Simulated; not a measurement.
# MgF2 (Sellaite, P4_2/mnm): ε∞ across the axis, mean against volume, fitted and tested on a withheld row

System: MgF2 (Sellaite, P4_2/mnm), 4 F and 2 Mg in the cell. From the study “Phonons of MgF2 (Sellaite, P4_2/mnm) against volume”.

Method: DFT LDA, scalar-relativistic, plane waves, PAW; PAW set soft_1. Settings shared by all rows: cutoff 420 eV. The PAW files were made for PBE; the program adapts parts of them to the functional of the run, but their partial waves stay those of PBE, an approximation that was not tested in this session. Only the zone centre was solved, so an instability at another wavevector cannot show here.

Each row is one cell with its response, relaxed at fixed volume as far as symmetry leaves anything free; energies are extrapolated to zero smearing, and E0 is that at rest; the axis is the Cartesian z axis of the cell; imaginary frequencies occur in the series; shape and atoms are relaxed in each cell where symmetry leaves them free.

Results; the value marked ? is withheld:

| volume (Å³/atom) | ε∞ across the axis, mean |
| --- | --- |
| 9.3873 | ? |
| 9.5959 | 2.0609 |
| 9.8045 | 2.0568 |
| 10.013 | 2.0528 |
| 10.222 | 2.0490 |
| 10.326 | 2.0471 |
| 10.43 | 2.0453 |
| 10.639 | 2.0417 |
| 10.848 | 2.0382 |
| 11.056 | 2.0348 |

Q: Choose a law, fit it, and give the withheld ε∞ across the axis, mean (volume = 9.3873 Å³/atom).

**Law.** No simple law fixes how ε∞ follows the volume; over a few percent its logarithm is smooth, so a cubic in u = ln(V/10.326) is fitted. In symbols, ln ε∞ = c0 + c1 u + c2 u² + c3 u³.

**Fit.** Least squares on 9 rows gives c0 = 0.716441, c1 = -0.09002, c2 = 0.02138 and c3 = 0.093387.

| volume (Å³/atom) | ln ε∞ | computed | fit | computed − fit |
| --- | --- | --- | --- | --- |
| 9.5959 | 0.7231 | 2.0609 | 2.06085 | 0.00005 |
| 9.8045 | 0.7212 | 2.0568 | 2.05680 | 0.00000 |
| 10.013 | 0.7192 | 2.0528 | 2.05285 | -0.00005 |
| 10.222 | 0.7174 | 2.0490 | 2.04901 | -0.00001 |
| 10.326 | 0.7164 | 2.0471 | 2.04713 | -0.00003 |
| 10.43 | 0.7155 | 2.0453 | 2.04529 | 0.00001 |
| 10.639 | 0.7138 | 2.0417 | 2.04168 | 0.00002 |
| 10.848 | 0.7121 | 2.0382 | 2.03820 | 0.00000 |
| 11.056 | 0.7104 | 2.0348 | 2.03485 | -0.00005 |

At u = 0 the slope d ln ε∞ / d ln V is -0.09, so ε∞ falls as the cell expands.

**Prediction.** At volume = 9.3873 Å³/atom, the fit gives ln ε∞ = 0.7251, so the law predicts 2.06501. The computed value is 2.0652, 0.00019 above the prediction (under 0.1 % of it). The row lies beyond the fitted rows, so this is an extrapolation.

Wall times in the study that this comes from, which may hold more runs than are used here (LDA, MgF2, 6 atoms, cutoff 420 eV), all on 4 threads of Intel Xeon 6975P-C (Granite Rapids), shared host:

| run | k-mesh | runs | wall time |
| --- | --- | --- | --- |
| cell relaxation | 6×6×8 | 1 | 5.1 s |
| cell relaxation | 8×8×8 | 10 | 2.8 to 6.2 s each |
| DFPT phonons and Raman tensors | 8×8×8 | 1 | 2 min |
| DFPT phonons | 8×8×8 | 9 | 40 to 46 s each |

[Hosts, paths, dates, database ids (printed as entryN), source tags and the programs' standing remarks are cut or masked in the printed files.]
